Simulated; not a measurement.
# LaAsRuO: which magnetic order is lowest

Wanted: the moments of LaAsRuO and the energy of each order that was tried.

Program: an electronic-structure code. Level of theory: PBEsol; plane-wave spin-polarised DFT, collinear, default PAW files, self-consistent single point. Results are calculated unless marked as measured.

## (1) Set-up

It takes space group P4/nmm (No. 129, tetragonal). Conventional cell: a = 4.120 Å, b = 4.120 Å, c = 8.491 Å, α = 90.00°, β = 90.00°, γ = 90.00°. Nearest to La lie 4 Ru at 2.73 Å and 1 As at 2.93 Å and 4 O at 3.21 Å. As has 4 O at 2.11 Å nearest. Ru has 4 La at 2.73 Å and 4 Ru at 2.91 Å nearest. Nearest to O lie 4 As at 2.11 Å and 4 La at 3.21 Å. Farther neighbours and most contacts between anions are not listed.

## (2) Start 1: ferro ++

The first start has every moment pointing the same way.

The input, input.yaml:

```yaml
crystal:
  lattice:
    - [4.1195, 0.0, 0.0]
    - [0.0, 4.1195, 0.0]
    - [0.0, 0.0, 8.4913]
  atoms:
    - { symbol: La, position: [0.0, 0.5, 0.789837] }
    - { symbol: La, position: [0.5, 0.0, 0.210163] }
    - { symbol: As, position: [0.0, 0.5, 0.445185] }
    - { symbol: As, position: [0.5, 0.0, 0.554815] }
    - { symbol: Ru, position: [0.0, 0.0, 0.0], spin: 1.5 }
    - { symbol: Ru, position: [0.5, 0.5, 0.0], spin: 1.5 }
    - { symbol: O, position: [0.0, 0.0, 0.5] }
    - { symbol: O, position: [0.5, 0.5, 0.5] }
magnetization:
  spin_polarized: true
kpoints:
  mp_grid: { grid: [12, 12, 6] }
hamiltonian:
  xc: pbesol
scf:
  occupations: { method: fermi_dirac, width: 0.1 }
  lower_state_search: "off"
checkpoint:
  write: ground.run
  compress: false
  write_wavefunctions: false
  write_every: 100000
```

Command:

```bash
dft run input.yaml --threads 8 --pin off --max-ram 15360MiB --backend cpu --events-out ev --progress --plain --runs-dir out
```

Numbers of over 12 decimals in the logs are rounded to 6 here.

The log of the run:

```text
Engine: dft, x86_64-unknown-linux-gnu
Pseudopotentials: kind: paw
Pseudopotential: La, paw, valence charge 11, recommended cutoff 420 eV (normal), La.paw
Pseudopotential: As, paw, valence charge 15, recommended cutoff 420 eV (normal), As.paw
Pseudopotential: Ru, paw, valence charge 16, recommended cutoff 420 eV (normal), Ru.paw
Pseudopotential: O, paw, valence charge 6, recommended cutoff 420 eV (normal), O.paw
Functional definition: PBEsol
  exchange = pbesol_x
  correlation = pbesol_c
Crystal: 8 atoms, lattice volume = 144.100 Å³
Basis set: ecut = 420 eV, 2805 PW (Γ)
Bands: 60, of which v1, the nominal top of the filled ones, is band 48 counted from 1 (47 counted from 0)
Symmetry: 16 space group operations
Space group: P4/nmm (ITA 129), of the structure as read, at distance tolerance 5.2e-5 Å
Magnetic group: BNS 129.411 (UNI 1071), of the structure as read, at distance tolerance 5.2e-5 Å
k-points: 112 of 864
Non-local potential: La, projectors of the file, l = 0: 3, l = 1: 2, l = 2: 2, l = 3: 3
Non-local potential: As, projectors of the file, l = 0: 2, l = 1: 2, l = 2: 3, l = 3: 1
Non-local potential: Ru, projectors of the file, l = 0: 3, l = 1: 2, l = 2: 2, l = 3: 1
Non-local potential: O, projectors of the file, l = 0: 2, l = 1: 2, l = 2: 1
PAW form: soft (Blöchl's): semilocal exchange-correlation on the pseudo side does not see the compensation charge
PAW frozen core: La, regenerated for the run's functional, and the local potential with it (the file was generated under x = pbe(κ = 0.804, μ = 0.219515), c = pbe(β = 0.066725))
PAW frozen core: As, regenerated for the run's functional, and the local potential with it (the file was generated under x = pbe(κ = 0.804, μ = 0.219515), c = pbe(β = 0.066725))
PAW frozen core: Ru, regenerated for the run's functional, and the local potential with it (the file was generated under x = pbe(κ = 0.804, μ = 0.219515), c = pbe(β = 0.066725))
PAW frozen core: O, regenerated for the run's functional, and the local potential with it (the file was generated under x = pbe(κ = 0.804, μ = 0.219515), c = pbe(β = 0.066725))
PAW one-centre angular grid: La, 590 points (default); XC on 64 Gauss nodes
PAW one-centre angular grid: As, 590 points (default); XC on 64 Gauss nodes
PAW one-centre angular grid: Ru, 590 points (default); XC on 64 Gauss nodes
PAW one-centre angular grid: O, 110 points (default); XC on 64 Gauss nodes
Initial density: superposition of atomic densities (chi_scale 0.1, normalization cell, long waves 51 % of neutral atoms (reshape's long-wave potential 1.51 eV rms, cloud 2.73 Å wide))
Starting moments: Σ|m| = 3 μB on 2 of 8 sites
Initial wavefunctions: pseudopotential atomic-orbital guess
Functional: x = pbesol(κ = 0.804, μ = 0.123457), c = pbesol(β = 0.046)
SCF iter   1: F=—  HF=-34757.602243 eV  |F-HF|=—  |Δ(HF+E_count)|=         —  Δρ=2.21e-1 (↑2.18e-1 ↓2.21e-1)  dr2=1.11e3  dr2_m=1.52e0  M=0.767 μB ∫|m|=0.842 μB  β_m=0.30  ethr=3.10e-3  ⟨swp⟩=6.0  Hψ=104246  notcnv=0  defer=4
automatic band count: the SCF goes on with 70 bands, as 60 were too few: the levels above may hold too much charge
preconditioner: auto → Kerker (q_TF=auto, 2.550 Å⁻¹)  [metal: Δε(μ)=0.001 eV  Ē_g=8.536 eV  σ=0.100 eV  W_gap=0.00  n_scr=38 (ndim 8)  ℏωp=23.1 eV  f_vac=0.000  D(μ)=26.10/eV (n_scr^D=482)]
spin=Collinear: Kerker preconditioning applied to the charge; magnetization (m = ρ↑ − ρ↓) channel mixes plain (no charge-response kernel on spin).
SCF iter   2: F=—  HF=-34718.482242 eV  |F-HF|=—  |Δ(HF+E_count)|=    3.91e1  Δρ=8.03e-2 (↑6.46e-2 ↓8.03e-2)  dr2=1.31e2  dr2_m=1.08e0  M=0.096 μB ∫|m|=0.525 μB  β_m=0.30  ethr=3.10e-3  ⟨swp⟩=10.6  Hψ=57658  notcnv=0  defer=183
SCF iter   3: F=—  HF=-34710.351692 eV  |F-HF|=—  |Δ(HF+E_count)|=    8.13e0  Δρ=4.92e-2 (↑4.48e-2 ↓4.92e-2)  dr2=8.79e1  dr2_m=5.48e-1  M=0.097 μB ∫|m|=0.478 μB  β_m=0.30  ethr=3.10e-3  ⟨swp⟩=4.0  Hψ=29395  notcnv=0  defer=2649
SCF iter   4: F=—  HF=-34702.185827 eV  |F-HF|=—  |Δ(HF+E_count)|=    8.17e0  Δρ=5.49e-2 (↑5.49e-2 ↓3.84e-2)  dr2=2.07e1  dr2_m=1.61e-1  M=0.553 μB ∫|m|=0.698 μB  β_m=0.30  ethr=3.10e-3  ⟨swp⟩=10.8  Hψ=62491  notcnv=0  defer=2122
SCF iter   5: F=—  HF=-34701.274575 eV  |F-HF|=—  |Δ(HF+E_count)|=   9.11e-1  Δρ=2.87e-2 (↑1.54e-2 ↓2.87e-2)  dr2=2.19e1  dr2_m=1.81e-1  M=0.131 μB ∫|m|=0.373 μB  β_m=0.30  ethr=3.10e-3  ⟨swp⟩=10.2  Hψ=60721  notcnv=0  defer=486
SCF iter   6: F=—  HF=-34699.527137 eV  |F-HF|=—  |Δ(HF+E_count)|=    1.75e0  Δρ=1.27e-2 (↑1.26e-2 ↓1.27e-2)  dr2=7.46e-1  dr2_m=6.09e-2  M=0.319 μB ∫|m|=0.449 μB  β_m=0.30  ethr=3.10e-3  ⟨swp⟩=5.6  Hψ=30904  notcnv=0  defer=2207
SCF iter   7: F=—  HF=-34699.386182 eV  |F-HF|=—  |Δ(HF+E_count)|=   1.41e-1  Δρ=1.13e-2 (↑6.34e-3 ↓1.13e-2)  dr2=4.33e-1  dr2_m=3.93e-2  M=0.272 μB ∫|m|=0.386 μB  β_m=0.30  ethr=7.77e-4  ⟨swp⟩=6.6  Hψ=34469  notcnv=0  defer=1920
SCF iter   8: F=—  HF=-34699.347028 eV  |F-HF|=—  |Δ(HF+E_count)|=   3.92e-2  Δρ=6.37e-3 (↑6.37e-3 ↓3.39e-3)  dr2=1.24e-1  dr2_m=2.30e-2  M=0.264 μB ∫|m|=0.356 μB  β_m=0.30  ethr=4.51e-4  ⟨swp⟩=5.4  Hψ=26462  notcnv=0  defer=1966
Mixer restart at iter 8: flushing history
spin-set hold released at iteration 8 (site moments contracting): the magnetisation degrees of freedom join the quasi-Newton model from the next iteration; the mixer history was flushed
SCF iter   9: F=—  HF=-34699.342115 eV  |F-HF|=—  |Δ(HF+E_count)|=   4.91e-3  Δρ=3.94e-3 (↑3.90e-3 ↓3.94e-3)  dr2=2.27e-2  dr2_m=1.64e-2  M=0.223 μB ∫|m|=0.305 μB  β_m=0.52  ethr=1.30e-4  ⟨swp⟩=2.9  Hψ=19034  notcnv=0  defer=1848
[...]
SCF iter  13: F=—  HF=-34699.347608 eV  |F-HF|=—  |Δ(HF+E_count)|=   1.95e-5  Δρ=1.49e-4 (↑1.21e-4 ↓1.49e-4)  dr2=1.65e-4  dr2_m=8.19e-6  M=0.008 μB ∫|m|=0.009 μB  β_m=0.74  ethr=1.51e-6  ⟨swp⟩=2.4  Hψ=20129  notcnv=0  defer=1818
SCF iter  14: F=—  HF=-34699.347601 eV  |F-HF|=—  |Δ(HF+E_count)|=   6.71e-6  Δρ=3.25e-5 (↑2.83e-5 ↓3.25e-5)  dr2=5.45e-6  dr2_m=2.89e-7  M=0.001 μB ∫|m|=0.001 μB  β_m=0.77  ethr=1.72e-7  ⟨swp⟩=2.0  Hψ=18358  notcnv=0  defer=1815
SCF iter  15: F=—  HF=-34699.347602 eV  |F-HF|=—  |Δ(HF+E_count)|=   4.28e-7  Δρ=1.29e-5 (↑1.29e-5 ↓1.28e-5)  dr2=1.06e-6  dr2_m=2.65e-8  M=0.000 μB ∫|m|=0.000 μB  β_m=0.73  ethr=5.68e-9  ⟨swp⟩=2.1  Hψ=26048  notcnv=0  defer=1842
iter 16 did not close the SCF: its close was put off for a magnetic moment that had not settled (scf_convergence_deferred on its scf_iter line)
SCF iter  16: F=-34699.347601 eV  HF=-34699.347601 eV  |F-HF|=1.04e-8  |Δ(HF+E_count)|=   1.74e-7  Δρ=3.88e-6 (↑3.17e-6 ↓3.88e-6)  dr2=5.97e-8  dr2_m=4.30e-9  M=0.000 μB ∫|m|=0.000 μB  β_m=0.87  ethr=1.04e-10  ⟨swp⟩=10.9  Hψ=91431  notcnv=0
iter 17 did not close the SCF: its close was put off for a magnetic moment that had not settled (scf_convergence_deferred on its scf_iter line)
SCF iter  17: F=-34699.347601 eV  HF=-34699.347601 eV  |F-HF|=2.16e-9  |Δ(HF+E_count)|=   7.38e-9  Δρ=1.04e-6 (↑1.04e-6 ↓8.93e-7)  dr2=6.58e-9  dr2_m=4.37e-10  M=0.000 μB ∫|m|=0.000 μB  β_m=0.93  ethr=6.22e-11  ⟨swp⟩=1.0  Hψ=38460  notcnv=0
iter 18 did not close the SCF: its close was put off for a magnetic moment that had not settled (scf_convergence_deferred on its scf_iter line)
SCF iter  18: F=-34699.347601 eV  HF=-34699.347601 eV  |F-HF|=3.42e-10  |Δ(HF+E_count)|=  6.04e-10  Δρ=4.69e-7 (↑2.71e-7 ↓4.69e-7)  dr2=6.49e-10  dr2_m=1.07e-10  M=0.000 μB ∫|m|=0.000 μB  β_m=0.97  ethr=6.86e-12  ⟨swp⟩=1.3  Hψ=37744  notcnv=0
SCF iter  19: F=-34699.347601 eV  HF=-34699.347601 eV  |F-HF|=4.29e-10  |Δ(HF+E_count)|=  8.00e-11  Δρ=2.11e-7 (↑2.11e-7 ↓1.02e-7)  dr2=4.70e-10  dr2_m=8.01e-12  M=0.000 μB ∫|m|=0.000 μB  ethr=1.00e-12  ⟨swp⟩=1.7  Hψ=39897  notcnv=0
WARN: the starting moments were not kept: the SCF closed with an absolute magnetisation of 1.0e-5 μB, where they sum to 3 μB in size (2 sites). That is at most 0.1 of that sum. Measured as dr2_m measures the in/out step, that magnetisation stands 1.8e-11 eV from none, at or under the dr2_threshold of 1.0e-7 eV: it is no larger than a step whose dr2_m would equal this threshold. The system may hold no moment; this SCF [...]
SCF 1 converged in 19 iterations: F = -34699.347601 eV  dr2 = 4.70e-10
  greatest PAW one-centre occupation: 1.000 electrons in one spin orbital (limit 2), on the Ru atom at site 5 (counted from 0), in its partial waves of l = 0
SCF converged after 19 iterations
Magnetization: 0.0000 μB (48.0000 up, 48.0000 down)
Absolute magnetization: 0.0000 μB (∫|ρ↑−ρ↓|, with the PAW one-centre terms)
Spin contamination: 0.0000 ħ² per cell (⟨S²⟩ above its minimum at these occupations)
Per-site moments (μB) at R_I (Å): [(-2.1033434455832533e-7, 1.124183), (-2.103343444307187e-7, 1.124183), (1.2650144704429996e-7, 0.871070), (1.2650144703795177e-7, 0.871070), (3.850275022946318e-6, 1.124183), (3.850275022806799e-6, 1.124183), (-5.4773629883856344e-8, 0.871070), (-5.477363005883324e-8, 0.871070)]
Free energy (F): -34699.347601 eV
Harris-Foulkes:  -34699.347601 eV  (|F-HF|=4.29e-10)
Internal energy: -34699.176480 eV  (E = F + TS)
E sigma→0 (E₀):  -34699.262041 eV
Entropy (-TS):   -0.171122 eV (-21.390 meV/atom)
Fermi energy:    13.900612 eV
--- Per-component energies (eV) ---
  E_band       = -726.197369
  E_kinetic    = 1993.212043
  E_local      = -8807.267096  (includes V_loc(G=0)·N_el)
  E_nonlocal   = -343.767546
  E_hartree    = 3871.866402
  E_xc         = -963.598732
  E_vxc        = -1123.754088  (∫ρ·V_xc dr)
  E_paw        = -21350.812083  (= ΣΔE_a)
  E_vpaw       = -188.358187  (= ΣTr[D̂ρ^β])
  E_aug_tail   = 0.004257  (compensation charges beyond the density's cutoff)
  E_ewald      = -9101.662768
  E_core_change = 2.849044  (= ΣΔE_core)
  E_smearing   = -0.171122  (= −TS)
  E_closure    = 0.000000  (closes the sum)
  Σ components = -34699.347601   (vs F -34699.347601, Δ=0.00e0)
```

It took 57 s on 8 threads of Intel Xeon at 2.70GHz, shared host; peak memory 1.9 GiB; 6.5 min of CPU time.

The site moment vanishes on all atoms.

The run ends non-magnetic by the rule used here (no moment over 0.15 μB; the largest is 0.000).

## (3) Order 2, typed as antiferro +−

Now an order with opposed moments, at the same cutoff and smearing.

input.yaml, as its differences from that of step 2:

```diff
@@ -11,3 +11,3 @@
     - { symbol: Ru, position: [0.0, 0.0, 0.0], spin: 1.5 }
-    - { symbol: Ru, position: [0.5, 0.5, 0.0], spin: 1.5 }
+    - { symbol: Ru, position: [0.5, 0.5, 0.0], spin: -1.5 }
     - { symbol: O, position: [0.0, 0.0, 0.5] }
```

The log of the run:

```text
[...]
Crystal: 8 atoms, lattice volume = 144.100 Å³
Basis set: ecut = 420 eV, 2805 PW (Γ)
Bands: 60, of which v1, the nominal top of the filled ones, is band 48 counted from 1 (47 counted from 0)
Symmetry: 8 space group operations
[...]
k-points: 112 of 864 (time reversal used)
[...]
Starting moments: Σ|m| = 3 μB on 2 of 8 sites
Starting magnetic order: antiferromagnet; an inversion exchanges its spin sublattices: spin-degenerate at every k-point
[...]
SCF iter   1: F=—  HF=-34757.607362 eV  |F-HF|=—  |Δ(HF+E_count)|=         —  Δρ=2.19e-1 (↑2.19e-1 ↓2.19e-1)  dr2=1.11e3  dr2_m=1.59e0  M=-0.000 μB ∫|m|=0.694 μB  β_m=0.30  ethr=3.10e-3  ⟨swp⟩=6.0  Hψ=106555  notcnv=0  defer=12
[...]
SCF iter  19: F=-34699.347601 eV  HF=-34699.347601 eV  |F-HF|=1.32e-8  |Δ(HF+E_count)|=  7.64e-10  Δρ=9.56e-7 (↑9.56e-7 ↓9.50e-7)  dr2=1.40e-8  dr2_m=8.12e-11  M=0.000 μB ∫|m|=0.000 μB  ethr=9.46e-12  ⟨swp⟩=1.7  Hψ=34830  notcnv=0
[...]
SCF 1 converged in 19 iterations: F = -34699.347601 eV  dr2 = 1.40e-8
[...]
SCF converged after 19 iterations
Magnetization: 0.0000 μB (48.0000 up, 48.0000 down)
Absolute magnetization: 0.0000 μB (∫|ρ↑−ρ↓|, with the PAW one-centre terms)
[...]
Per-site moments (μB) at R_I (Å): [(-1.3834969565069825e-8, 1.124183), (-1.38349694227616e-8, 1.124183), (8.708497548313369e-9, 0.871070), (8.7084976918635e-9, 0.871070), (-6.5978141113647474e-6, 1.124183), (7.095548899014756e-6, 1.124183), (2.9057107306999797e-7, 0.871070), (-3.157997433261391e-7, 0.871070)]
Free energy (F): -34699.347601 eV
[...]
Internal energy: -34699.176478 eV  (E = F + TS)
E sigma→0 (E₀):  -34699.262040 eV
Entropy (-TS):   -0.171123 eV (-21.390 meV/atom)
Fermi energy:    13.900622 eV
[...]
```

The job ended after 69 s (8 threads; peak memory 2 GiB).

The site moment vanishes on all atoms.

The run ends non-magnetic by the rule used here (no moment over 0.15 μB; the largest is 0.000).

## (4) Run 3 (antiferro q=(0,1/2,0) +−+−)

Wavevectors q are in fractions of the reciprocal vectors of the first cell as typed.

This order needs a doubled cell of 16 atoms.

The input, input.yaml:

```yaml
crystal:
  lattice:
    - [4.1195, 0.0, 0.0]
    - [0.0, 8.239, 0.0]
    - [0.0, 0.0, 8.4913]
  atoms:
    - { symbol: La, position: [0.0, 0.25, 0.789837] }
    - { symbol: La, position: [0.0, 0.75, 0.789837] }
    - { symbol: La, position: [0.5, 0.0, 0.210163] }
    - { symbol: La, position: [0.5, 0.5, 0.210163] }
    - { symbol: As, position: [0.0, 0.25, 0.445185] }
    - { symbol: As, position: [0.0, 0.75, 0.445185] }
    - { symbol: As, position: [0.5, 0.0, 0.554815] }
    - { symbol: As, position: [0.5, 0.5, 0.554815] }
    - { symbol: Ru, position: [0.0, 0.0, 0.0], spin: 1.5 }
    - { symbol: Ru, position: [0.0, 0.5, 0.0], spin: -1.5 }
    - { symbol: Ru, position: [0.5, 0.25, 0.0], spin: 1.5 }
    - { symbol: Ru, position: [0.5, 0.75, 0.0], spin: -1.5 }
    - { symbol: O, position: [0.0, 0.0, 0.5] }
    - { symbol: O, position: [0.0, 0.5, 0.5] }
    - { symbol: O, position: [0.5, 0.25, 0.5] }
    - { symbol: O, position: [0.5, 0.75, 0.5] }
magnetization:
  spin_polarized: true
kpoints:
  mp_grid: { grid: [12, 6, 6] }
hamiltonian:
  xc: pbesol
scf:
  occupations: { method: fermi_dirac, width: 0.1 }
  lower_state_search: "off"
checkpoint:
  write: ground.run
  compress: false
  write_wavefunctions: false
  write_every: 100000
```

The log of the run:

```text
[...]
Crystal: 16 atoms, lattice volume = 288.199 Å³
Basis set: ecut = 420 eV, 5643 PW (Γ)
Bands: 119, of which v1, the nominal top of the filled ones, is band 96 counted from 1 (95 counted from 0)
Symmetry: 4 space group operations
[...]
k-points: 140 of 432
[...]
Starting moments: Σ|m| = 6 μB on 4 of 16 sites
[...]
Free energy (F): -69398.695203 eV
[...]
Internal energy: -69398.352959 eV  (E = F + TS)
E sigma→0 (E₀):  -69398.524081 eV
Entropy (-TS):   -0.342244 eV (-21.390 meV/atom)
Fermi energy:    13.900615 eV
[...]
[key lines of the parts left out:]
SCF converged after 19 iterations
Magnetization: 0.0000 μB (96.0000 up, 96.0000 down)
```

The job ended after 2.1 min (8 threads; peak memory 6.3 GiB).

The site moment vanishes on all atoms.

The run ends non-magnetic by the rule used here (no moment over 0.15 μB; the largest is 0.000).

## (5) Order 4, typed as antiferro q=(1/2,1/2,0) +−+−

The density is converged from the given moments; the state reached depends on that start.

The cell is doubled to 16 atoms to hold this order.

This run holds the same structure in another cell (a 4.120 → 8.239 Å, b 8.239 → 5.826 Å, γ 90.0 → 45.0°).

The input, input.yaml:

```yaml
crystal:
  lattice:
    - [8.239, 0.0, 0.0]
    - [4.1195, 4.1195, 0.0]
    - [0.0, 0.0, 8.4913]
  atoms:
    - { symbol: La, position: [0.75, 0.5, 0.789837] }
    - { symbol: La, position: [0.25, 0.5, 0.789837] }
    - { symbol: La, position: [0.25, 0.0, 0.210163] }
    - { symbol: La, position: [0.75, 0.0, 0.210163] }
    - { symbol: As, position: [0.75, 0.5, 0.445185] }
    - { symbol: As, position: [0.25, 0.5, 0.445185] }
    - { symbol: As, position: [0.25, 0.0, 0.554815] }
    - { symbol: As, position: [0.75, 0.0, 0.554815] }
    - { symbol: Ru, position: [0.0, 0.0, 0.0], spin: 1.5 }
    - { symbol: Ru, position: [0.5, 0.0, 0.0], spin: -1.5 }
    - { symbol: Ru, position: [0.0, 0.5, 0.0], spin: 1.5 }
    - { symbol: Ru, position: [0.5, 0.5, 0.0], spin: -1.5 }
    - { symbol: O, position: [0.0, 0.0, 0.5] }
    - { symbol: O, position: [0.5, 0.0, 0.5] }
    - { symbol: O, position: [0.0, 0.5, 0.5] }
    - { symbol: O, position: [0.5, 0.5, 0.5] }
magnetization:
  spin_polarized: true
kpoints:
  mp_grid: { grid: [6, 12, 6] }
hamiltonian:
  xc: pbesol
scf:
  occupations: { method: fermi_dirac, width: 0.1 }
  lower_state_search: "off"
checkpoint:
  write: ground.run
  compress: false
  write_wavefunctions: false
  write_every: 100000
```

The log of the run:

```text
[...]
Crystal: 16 atoms, lattice volume = 288.199 Å³
Basis set: ecut = 420 eV, 5617 PW (Γ)
Bands: 119, of which v1, the nominal top of the filled ones, is band 96 counted from 1 (95 counted from 0)
[... 1 set-up line as in the run before ...]
[...]
k-points: 100 of 432
[...]
Starting moments: Σ|m| = 6 μB on 4 of 16 sites
[...]
Free energy (F): -69398.695205 eV
[...]
Internal energy: -69398.352958 eV  (E = F + TS)
E sigma→0 (E₀):  -69398.524082 eV
Entropy (-TS):   -0.342247 eV (-21.390 meV/atom)
Fermi energy:    13.900624 eV
[...]
[key lines of the parts left out:]
SCF converged after 18 iterations
Magnetization: 0.0000 μB (96.0000 up, 96.0000 down)
```

It took 91 s on 8 threads; peak memory 5.1 GiB; 11 min of CPU time.

The run ends non-magnetic by the rule used here (no moment over 0.15 μB; the largest is 0.000).

## (6) Summary of results

| Property | Result |
| --- | --- |
| lowest state found | non-magnetic |
| starts that kept a moment | 0 of 4 |

**Reading.** None of the 4 starts keeps a moment, so these runs find no magnetism at this level; orders in larger cells may still exist. The runs' energies spread over under 0.001 meV an atom.

Caveats: Only free energies at a smearing of 0.1 eV are compared; with states at the Fermi level the differences shift at zero width. Only 1 distinct end states were reached, which is no proof of the ground state: further patterns and wavevectors are not in the ranking. The cell is a database entry; whether it is the phase that this substance takes at low temperature was not checked, so the results belong to this structure alone. The program's own search for lower states was off in the run that this rests on.

[Logs and program files are shortened in this print: banners, set-up blocks, solver, clock and traceback lines can be left out without a mark of their own.]

[Logs are printed without paths, hosts, clocks, repeated set-up lines and the standing remarks that a program may print on its own settings, such as how far it seeks lower states.]

[Hosts, paths, dates, database ids (printed as entryN), source tags and the programs' standing remarks are cut or masked in the printed files.]

[Where a cell is said to come from a database of computed structures, the database is the Materials Project.]
